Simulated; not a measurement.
**MgF2 (Sellaite): the dielectric response by several routes**

How strongly does MgF2 (Sellaite) screen? Routes: perturbation theory, a sum over states and the RPA step of G0W0.

Method: linear response on PBE, plane waves, PAW.

## 1. The starting structure

Symmetry: P4_2/mnm, No. 136, tetragonal system. The conventional cell has a = 4.625 Å, b = 4.625 Å, c = 3.052 Å, α = 90.00°, β = 90.00°, γ = 90.00°. Nearest to Mg lie 6 F at 1.98 to 2.00 Å. Nearest to F lie 3 Mg at 1.98 to 2.00 Å. Farther neighbours and most contacts between anions are not listed.

Structure file:

```cif
data_structure
_symmetry_space_group_name_H-M 'P4_2/mnm'
_symmetry_Int_Tables_number 136
_cell_length_a 4.6250
_cell_length_b 4.6250
_cell_length_c 3.0520
_cell_angle_alpha 90.000
_cell_angle_beta 90.000
_cell_angle_gamma 90.000
_cell_volume 65.28
loop_
_atom_site_label
_atom_site_type_symbol
_atom_site_symmetry_multiplicity
_atom_site_Wyckoff_symbol
_atom_site_fract_x
_atom_site_fract_y
_atom_site_fract_z
_atom_site_occupancy
Mg1 Mg 2 a 0.00000 0.00000 0.00000 1
F1 F 4 f 0.30300 0.30300 0.00000 1
```

The cell and positions come from the Crystallography Open Database and are kept as given unless a step says otherwise. The default PAW set here is soft_2. Its files were made with PBE.

## 2. Response to a homogeneous field

ε∞ sets how strongly the crystal screens. Perturbation theory gives it with local fields and without a sum over empty bands.

This step: dielectric response by perturbation theory, PBE, plane waves, PAW.

Input file input.yaml:

```yaml
crystal:
  lattice:
    - [4.625, 0.0, 0.0]
    - [0.0, 4.625, 0.0]
    - [0.0, 0.0, 3.052]
  atoms:
    - { symbol: Mg, position: [0.0, 0.0, 0.0] }
    - { symbol: Mg, position: [0.5, 0.5, 0.5] }
    - { symbol: F, position: [0.303, 0.303, 0.0] }
    - { symbol: F, position: [0.197, 0.803, 0.5] }
    - { symbol: F, position: [0.697, 0.697, 0.0] }
    - { symbol: F, position: [0.803, 0.197, 0.5] }
kpoints:
  mp_grid: { grid: [4, 4, 8] }
hamiltonian:
  xc: pbe
scf:
  occupations: { method: fixed }
dielectric: {}
```

Run with:

```
$ dft run input.yaml --threads 3 --pin off --max-ram 92160MiB --backend cuda --events-out ev --progress --plain --runs-dir out --devices 1 --max-vram 13GiB
```

Numbers of over 12 decimals in the logs are rounded to 6 here.

The log of the run:

```text
GPUs: using 1 of 1 available (devices: 1).
Engine: dft, x86_64-unknown-linux-gnu
Pseudopotentials: kind: paw
Pseudopotential: Mg, paw, valence charge 10, recommended cutoff 420 eV (normal), Mg.paw
Pseudopotential: F, paw, valence charge 7, recommended cutoff 420 eV (normal), F.paw
Functional definition: PBE
  parameter kappa = 0.804
  parameter beta = 0.066725
  exchange = pbe_x(kappa = kappa, mu = beta*pi^2/3)
  correlation = pbe_c(beta = beta)
device memory: the entry about to start is reckoned to put 1.7 GiB on a device that reports 53.8 GiB free (of which the cap on the GPU budget leaves the run 13.0 GiB)
GPU FFT provider: cuFFT
GPU libraries: cuBLAS 13.8.2, cuFFT 12.4.0, cuSOLVER 12.3.4
Crystal: 6 atoms, lattice volume = 65.284 Å³
Basis set: ecut = 420 eV, 1259 PW (Γ), exchange–correlation on 64×64×48 points (8 copies of the dense FFT grid, shifted against one another)
Bands: 30, of which v1, the nominal top of the filled ones, is band 24 counted from 1 (23 counted from 0)
Symmetry: 16 space group operations
k-points: 54 of 128 (irreducible under 2 space group operations, time reversal used)
Non-local potential: Mg, projectors of the file, l = 0: 3, l = 1: 2, l = 2: 1
Non-local potential: F, projectors of the file, l = 0: 2, l = 1: 2, l = 2: 1
PAW form: soft (Blöchl's): semilocal exchange-correlation on the pseudo side does not see the compensation charge
PAW one-centre angular grid: Mg, 110 points (default); XC on 64 Gauss nodes
PAW one-centre angular grid: F, 110 points (default); XC on 64 Gauss nodes
Initial density: superposition of atomic densities (neutral atoms: chi_scale 0, normalization atom), corrected by the library's trained network
Initial wavefunctions: pseudopotential atomic-orbital guess
GPU buffer pool allocated for 24576 grid points (all kernels)
GPU transforms: local potential and band sums: pruned to the plane-wave sphere, on 32×32×24
Functional: x = pbe(κ = 0.804, μ = 0.219515), c = pbe(β = 0.066725)
SCF iter   1: F=—  HF=-7091.069278 eV  |F-HF|=—  |Δ(HF+E_count)|=         —  Δρ=6.76e-4  dr2=1.86e-4  ethr=1.77e-3  ⟨swp⟩=4.3  Hψ=6660  notcnv=0  defer=196
preconditioner: auto → Resta (q_TF=auto, 2.592 Å⁻¹)  ε∞=2.7  [insulator: Δε(μ)=7.128 eV  Ē_g=19.745 eV  n_scr=18 (ndim 8)  ℏωp=26.0 eV  f_vac=0.092  ε∞_Penn≈2.7]
SCF iter   2: F=—  HF=-7091.069528 eV  |F-HF|=—  |Δ(HF+E_count)|=   2.50e-4  Δρ=3.86e-4  dr2=7.57e-5  ethr=3.87e-7  ⟨swp⟩=2.1  Hψ=3433  notcnv=0  defer=213
SCF iter   3: F=—  HF=-7091.069789 eV  |F-HF|=—  |Δ(HF+E_count)|=   2.61e-4  Δρ=1.36e-4  dr2=8.49e-6  ethr=1.58e-7  ⟨swp⟩=2.0  Hψ=2384  notcnv=0  defer=213
SCF iter   4: F=—  HF=-7091.069954 eV  |F-HF|=—  |Δ(HF+E_count)|=   1.64e-4  Δρ=3.70e-5  dr2=6.85e-7  ethr=1.77e-8  ⟨swp⟩=2.0  Hψ=2354  notcnv=0  defer=142
SCF iter   5: F=—  HF=-7091.069954 eV  |F-HF|=—  |Δ(HF+E_count)|=   8.23e-7  Δρ=1.17e-5  dr2=4.90e-8  ethr=1.43e-9  ⟨swp⟩=2.1  Hψ=2219  notcnv=0  defer=146
SCF iter   6: F=—  HF=-7091.069955 eV  |F-HF|=—  |Δ(HF+E_count)|=   1.68e-7  Δρ=2.00e-6  dr2=1.61e-9  ethr=1.02e-10  ⟨swp⟩=2.0  Hψ=2370  notcnv=0  defer=146
SCF iter   7: F=-7091.069955 eV  HF=-7091.069955 eV  |F-HF|=8.91e-11  |Δ(HF+E_count)|=   2.06e-9  Δρ=3.64e-7  dr2=6.47e-11  ethr=1.00e-12  ⟨swp⟩=7.0  Hψ=7109  notcnv=0
SCF 1 converged in 7 iterations: F = -7091.069955 eV  dr2 = 6.47e-11
  greatest PAW one-centre occupation: 1.000 electrons in one spin orbital (limit 2), on the Mg atom at site 1 (counted from 0), in its partial waves of l = 0
the response reads at least the filled bands of the reference SCF and the lowest empty band at each k-point, and that SCF's band table does not vouch for those bands. The notice of the band table in this run's record says why
device memory: the entry about to start is reckoned to put 0.1 GiB on a device that reports 53.4 GiB free (of which the cap on the GPU budget leaves the run 13.0 GiB)
device memory: the entry about to start is reckoned to put 1.0 GiB on a device that reports 53.4 GiB free (of which the cap on the GPU budget leaves the run 13.0 GiB)
DFPT response loops at Γ: preconditioner auto → none (the input reference at scf.mixing.eps_inf says where Resta's filter doesn't serve); β = 0.50; Broyden in place of MSR1
SCF converged after 7 iterations
Free energy (F): -7091.069955 eV
Harris-Foulkes:  -7091.069955 eV  (|F-HF|=8.91e-11)
Internal energy: -7091.069955 eV  (E = F + TS)
E sigma→0 (E₀):  -7091.069955 eV
Fermi energy:    2.439498 eV
--- Per-component energies (eV) ---
  E_band       = -818.080889
  E_kinetic    = 987.651930
  E_local      = -5308.390777  (includes V_loc(G=0)·N_el)
  E_nonlocal   = 483.932158
  E_hartree    = 1914.121864
  E_xc         = -380.943788
  E_vxc        = -488.813823  (∫ρ·V_xc dr)
  E_paw        = -1387.884866  (= ΣΔE_a)
  E_vpaw       = -320.712478  (= ΣTr[D̂ρ^β])
  E_aug_tail   = 0.008348  (compensation charges beyond the density's cutoff)
  E_ewald      = -3399.564823
  E_smearing   = -0.000000  (= −TS)
  E_closure    = 0.000000  (closes the sum)
  Σ components = -7091.069955   (vs F -7091.069955, Δ=0.00e0)
--- Band table (eV; the first three rows and the last of 54) ---
  k-point 0: bands = [... 20 lower, 1.7170, 2.1202, 2.1202, 2.4395, 9.5740, 14.7306, 14.7306, 16.2106, ... 2 higher]
  k-point 1: bands = [... 20 lower, 1.4261, 2.0684, 2.0684, 2.3640, 10.0388, 15.0815, 15.0815, 16.4123, ... 2 higher]
  k-point 2: bands = [... 20 lower, 0.8413, 1.9213, 1.9213, 2.1364, 11.2086, 15.9630, 15.9630, 16.5133, ... 2 higher]
  k-point 53: bands = [... 20 lower, 1.8322, 1.8322, 1.9617, 1.9617, 15.7851, 15.7851, 15.7921, 15.7921, ... 2 higher]
--- Dielectric response (ions clamped): 2 representative field directions + reference, on 54 of 128 k-points (Σ response iterations 13) ---
  k mesh reduced under 2 symmetry operations, with k and −k counted as one. Each operation leaves every solved perturbation unchanged. A smaller set is not considered because the run solves the response to a homogeneous field
  ε∞ (high-frequency dielectric tensor):
        2.004831    -0.000000     0.000000
       -0.000000     2.004831     0.000000
        0.000000     0.000000     2.042726
  Born effective charges Z* (e; rows j = field, columns β = displacement):
    site 0:
         1.98082    0.04413    0.00000
         0.04413    1.98082    0.00000
         0.00000    0.00000    2.07538
    site 1:
         1.98082   -0.04413    0.00000
        -0.04413    1.98082    0.00000
         0.00000    0.00000    2.07538
    site 2:
        -0.99041   -0.21056    0.00000
        -0.21056   -0.99041    0.00000
         0.00000    0.00000   -1.03769
    site 3:
        -0.99041    0.21056    0.00000
         0.21056   -0.99041    0.00000
         0.00000    0.00000   -1.03769
    site 4:
        -0.99041   -0.21056    0.00000
        -0.21056   -0.99041    0.00000
         0.00000    0.00000   -1.03769
    site 5:
        -0.99041    0.21056    0.00000
         0.21056   -0.99041    0.00000
         0.00000    0.00000   -1.03769
  Z* charge neutrality: 3.165e-5 e pre-enforcement
  k-mesh period / interband length: 18.5 Å / 0.86 Å = 21.49 at k = (0.0000, 0.0000, 0.0000), direct gap 7.134 eV — 14 or more, which is no proof of convergence
```

The job ended after 14 s (1 × NVIDIA H100 80GB HBM3 (shared by 6 runs) with 3 threads of AMD EPYC 7R13 (Zen 3), shared host; peak memory 1.1 GiB; 25 s of CPU time).

In the SCF lines HF is the Harris–Foulkes energy and dr2 the Hartree energy of the density residual, in eV; the loop may stop once dr2 is under the threshold and the program's other checks hold. Hψ counts applications of the Hamiltonian.

One over ε∞ averages 0.50, above the quarter of exact exchange in PBE0, which should therefore fall short.

High-frequency dielectric tensor:

```
2.00 0.00 0.00
0.00 2.00 0.00
0.00 0.00 2.04
```

Born effective charge (e), principal values of the symmetric part by kind of site:

```
atom  atoms with these values    low  middle   high   mean
 Mg1                        2   1.94    2.02   2.08   2.01
  F3                        4  -1.20   -1.04  -0.78  -1.01
```

In full for Mg1:

```
1.98 0.04 0.00
0.04 1.98 0.00
0.00 0.00 2.08
```

## 3. Independent-particle spectrum

The independent-particle spectrum shows where the oscillator strength lies, before excitons and local fields.

This step: independent-particle optics on PBE, plane waves, PAW.

input.yaml: that of step 2 with these lines changed.

```diff
@@ -13,3 +13,3 @@
 kpoints:
-  mp_grid: { grid: [4, 4, 8] }
+  mp_grid: { grid: [6, 6, 8] }
 hamiltonian:
@@ -18,2 +18,4 @@
   occupations: { method: fixed }
-dielectric: {}
+  n_extra_bands: 44
+output:
+  optics: { e_range: [0, 25], de: 0.1, sigma: 0.2 }
```

The log of the run:

```text
[...]
GPUs: using 1 of 1 available (devices: 1).
[...]
GPU FFT provider: cuFFT
GPU libraries: cuBLAS 13.8.2, cuFFT 12.4.0, cuSOLVER 12.3.4
Crystal: 6 atoms, lattice volume = 65.284 Å³
Basis set: ecut = 420 eV, 1259 PW (Γ)
Bands: 68, of which v1, the nominal top of the filled ones, is band 24 counted from 1 (23 counted from 0)
[... 1 set-up line as in the run before ...]
[...]
k-points: 50 of 288
[...]
GPU buffer pool allocated for 24576 grid points (all kernels)
[...]
SCF iter   1: F=—  HF=-7091.069489 eV  |F-HF|=—  |Δ(HF+E_count)|=         —  Δρ=6.76e-4  dr2=1.74e-4  ethr=1.77e-3  ⟨swp⟩=4.4  Hψ=12139  notcnv=0  defer=2041
[...]
SCF iter   8: F=-7091.070097 eV  HF=-7091.070097 eV  |F-HF|=0.00e0  |Δ(HF+E_count)|=  4.55e-11  Δρ=2.25e-8  dr2=1.97e-13  ethr=1.00e-12  ⟨swp⟩=12.7  Hψ=23966  notcnv=0
SCF 1 converged in 8 iterations: F = -7091.070097 eV  dr2 = 1.97e-13
[...]
Optics k sum: 0 of 50 k-points
Optics k sum: 3 of 50 k-points
[...]
Optics k sum: 50 of 50 k-points
[...]
SCF converged after 8 iterations
Free energy (F): -7091.070097 eV
[...]
Internal energy: -7091.070097 eV  (E = F + TS)
E sigma→0 (E₀):  -7091.070097 eV
Fermi energy:    2.439494 eV
[...]
--- Band table (eV; the first three rows and the last of 50) ---
  k-point 0: bands = [... 20 lower, 1.7170, 2.1201, 2.1201, 2.4395, 9.5742, 14.7310, 14.7310, 16.2111, ... 40 higher]
  k-point 1: bands = [... 20 lower, 1.4261, 2.0684, 2.0684, 2.3640, 10.0390, 15.0820, 15.0820, 16.4127, ... 40 higher]
  k-point 2: bands = [... 20 lower, 0.8413, 1.9213, 1.9213, 2.1364, 11.2088, 15.9635, 15.9635, 16.5136, ... 40 higher]
  k-point 49: bands = [... 20 lower, 1.8322, 1.8322, 1.9617, 1.9617, 15.7851, 15.7851, 15.7922, 15.7922, ... 40 higher]
```

Wall time 21 s (1 × NVIDIA H100 80GB HBM3 (shared by 6 runs) with 3 threads); peak memory 1.6 GiB.

Numbers from this step:

* ε∞ without local fields (xx, yy, zz): 2.037, 2.037, 2.079
* electrons in the f-sum (xx, yy, zz): 22.35, 22.35, 22.46
* bands in the explicit sum (the static value is completed to all bands): 68

The sum gives ε∞ = 2.04 and 2.08 without local fields.

The ε₂ has structure finer than the step of the table below, so its rows give means over 1 eV, whole bins alone (the curve runs from 0 to 25 eV). Peaks (eV: height): xx=yy 14.2: 1.37, 19.3: 2.36; zz 13.6: 1.79, 15.8: 2.09, 19.5: 2.41.

Independent particles, no local fields, Gaussian width 0.2 eV. ε₂ against photon energy; means over each step:

```
photon energy (eV)   xx=yy      zz
                 6       0       0
                 7  0.0151  1.5e-4
                 8   0.394   0.237
                 9   0.621   0.642
                10   0.734   0.818
                11   0.826   0.953
                12   0.959    1.12
                13    1.09    1.43
                14    1.26    1.67
                15   0.996    1.44
                16    1.08    1.66
                17    2.05    1.47
                18    2.27    1.61
                19    2.30    2.25
                20    1.71    1.90
                21    1.23    1.27
                22   0.894   0.884
                23   0.710   0.713
                24   0.544   0.654
```

Independent particles, no local fields, Gaussian width 0.2 eV. Loss function against photon energy; read off at these points:

```
photon energy (eV)   xx=yy      zz
               7.0  1.6e-5       0
               8.0  0.0604  0.0296
               9.0  0.0972  0.0859
              10.0   0.120   0.114
              11.0   0.138   0.135
              12.0   0.155   0.153
              13.0   0.182   0.177
              14.0   0.215   0.263
              14.4   0.270   0.286
              15.0   0.223   0.280
              16.0   0.170   0.401
              17.0   0.232   0.355
              18.0   0.313   0.317
              19.0   0.385   0.346
              20.0   0.595   0.566
              21.0   0.777   0.810
              22.0    1.04    1.02
              22.6    1.13    1.12
              23.0    1.04    1.10
              24.0    1.08    1.03
              24.5   0.821    1.18
              25.0   0.662    1.04
```

## 4. RPA screening from the G0W0 run

Now the one-shot GW correction: screening in the RPA, then the self-energy of the levels asked for.

This step: G0W0 on PBE, plane waves, PAW.

input.yaml, the sections that differ from step 3:

```yaml
kpoints:
  mp_grid: { grid: [4, 4, 6] }
scf:
  occupations: { method: fixed }
gw:
  n_empty_bands: 419
  ecut_chi: 200.0
  qp_bands: [v2, c2]
  qp_kpoints: band_edges
  screening: { model: contour_deformation }
# crystal, hamiltonian: as in step 3
# output: removed
```

The log of the run:

```text
GPUs: using 1 of 1 available (devices: 1).
[...]
GPU FFT provider: cuFFT
GPU libraries: cuBLAS 13.8.2, cuFFT 12.4.0, cuSOLVER 12.3.4
Crystal: 6 atoms, lattice volume = 65.284 Å³
Basis set: ecut = 420 eV, 1259 PW (Γ)
Bands: 30, of which v1, the nominal top of the filled ones, is band 24 counted from 1 (23 counted from 0)
[... 1 set-up line as in the run before ...]
[...]
k-points: 24 of 96
[...]
1    26     15.3341    -6.1629    -3.5337   -11.4038  0.8845    17.0563    17.0413  root
[...]
23    23      1.9617   -31.9679     5.1531   -23.9432  0.8156    -0.9791    -0.9099  root
    23    24      1.9617   -31.9679     5.1531   -23.9432  0.8156    -0.9791    -0.9099  root
    23    25     15.7851    -7.2288    -3.8144   -13.0602  0.8854    17.8230    17.8021  root
    23    26     15.7851    -7.2288    -3.8144   -13.0602  0.8854    17.8230    17.8021  root
[key lines of the parts left out:]
SCF converged after 6 iterations
Free energy (F): -7091.070335 eV
Fermi energy:    2.439549 eV
```

The job ended after 42 s (1 × NVIDIA H100 80GB HBM3 (shared by 6 runs) with 3 threads; peak memory 2.1 GiB).

Numbers from this step:

```
bands summed                                 : 443
RPA ε∞ on this mesh (eigenvalues)            : 1.928, 1.928, 1.959
plane waves in the screening matrix          : 431
G0W0 gap on the mesh                         : 11.44 eV
k of the valence top                         : 0, 0, 0
k of the conduction bottom                   : 0, 0, 0
starting gap on the mesh                     : 7.135 eV
least direct G0W0 gap on the computed points : 11.44 eV
```

The gap on the mesh goes from 7.13 eV to 11.44 eV, a correction of +4.30 eV. Between the two edge states, bare exchange in place of the xc potential would open the gap by 12.67 eV, and correlation takes back 8.36 eV.

Mean over the mesh in bins of 0.25 1/Å. The static inverse dielectric function, diagonal by length of q+G:

```
length of q+G (Å⁻¹)  static inverse dielectric function, diagonal
               0.34                                         0.526
               0.53                                         0.541
               0.79                                         0.567
               1.03                                         0.598
               1.23                                         0.625
               1.50                                         0.662
               1.77                                         0.701
               2.02                                         0.734
               2.24                                         0.761
               2.49                                         0.792
               2.76                                         0.821
               3.00                                         0.845
               3.24                                         0.865
               3.49                                         0.882
               3.75                                         0.897
               4.00                                         0.909
               4.25                                         0.919
               4.50                                         0.929
               4.75                                         0.937
               5.00                                         0.944
               5.25                                         0.951
               5.51                                         0.957
               5.76                                         0.962
               6.00                                         0.967
               6.25                                         0.972
               6.51                                         0.976
               6.76                                         0.979
               7.00                                         0.982
               7.19                                         0.984
```

## 5. The values together

Times are wall times on 1 × NVIDIA H100 80GB HBM3 (shared by 6 runs) with 3 threads of AMD EPYC 7R13 (Zen 3), shared host. The host was busy with other work, so they are no guide to cost.

```
                                          method   mesh  ε∞, low  middle  high  mean  time
perturbation theory (local fields and xc kernel)  4×4×8     2.00    2.00  2.04  2.02  14 s
               sum over states (no local fields)  6×6×8     2.04    2.04  2.08  2.05  21 s
           RPA with local fields, on the GW mesh  4×4×6     1.93    1.93  1.96  1.94  42 s
```

## 6. Summary of results

```yaml
perturbation_theory_local_fields_and_xc_kernel: 2.00, 2.00, 2.04
sum_over_states_no_local_fields: 2.04, 2.04, 2.08
rpa_with_local_fields_on_the_gw_mesh: 1.93, 1.93, 1.96
```

Mean Born effective charge: Mg1 2.01, F3 -1.01 e. The most distinct maxima of the ε₂ (xx=yy) lie at 14.2 and 19.3 eV, the highest at 19.3 eV. The loss function (xx=yy) has its highest peak at 22.6 eV. The sum without local fields gives 2.05 in the mean against 2.02 by perturbation theory; local fields lower ε∞ and the xc kernel gives part of it back, though the sum also carries the error of its own mesh. The RPA values on the 4×4×6 mesh average 0.96 times those of perturbation theory (means 1.94 and 2.02). Without the xc kernel RPA should lie a little lower, as the mean does. PBE usually puts the gap too low, which tends to raise ε∞. Ions are clamped, so the lattice part of the static constant is not in these numbers.

[Paths, hosts, dates, memory and timing lines, banners, echoed tables and standing remarks are left out of the program output.]

[Logs are printed without paths, hosts, clocks, repeated set-up lines and the standing remarks that a program may print on its own settings, such as how far it seeks lower states.]

[Runs of the session that timed out or met a known fault of the program may be left out.]

[Cells called generated may have been cut or substituted from an entry of the Crystallography Open Database or the Materials Project.]

[Hosts, paths, dates, database ids (printed as entryN), source tags and the programs' standing remarks are cut or masked in the printed files.]
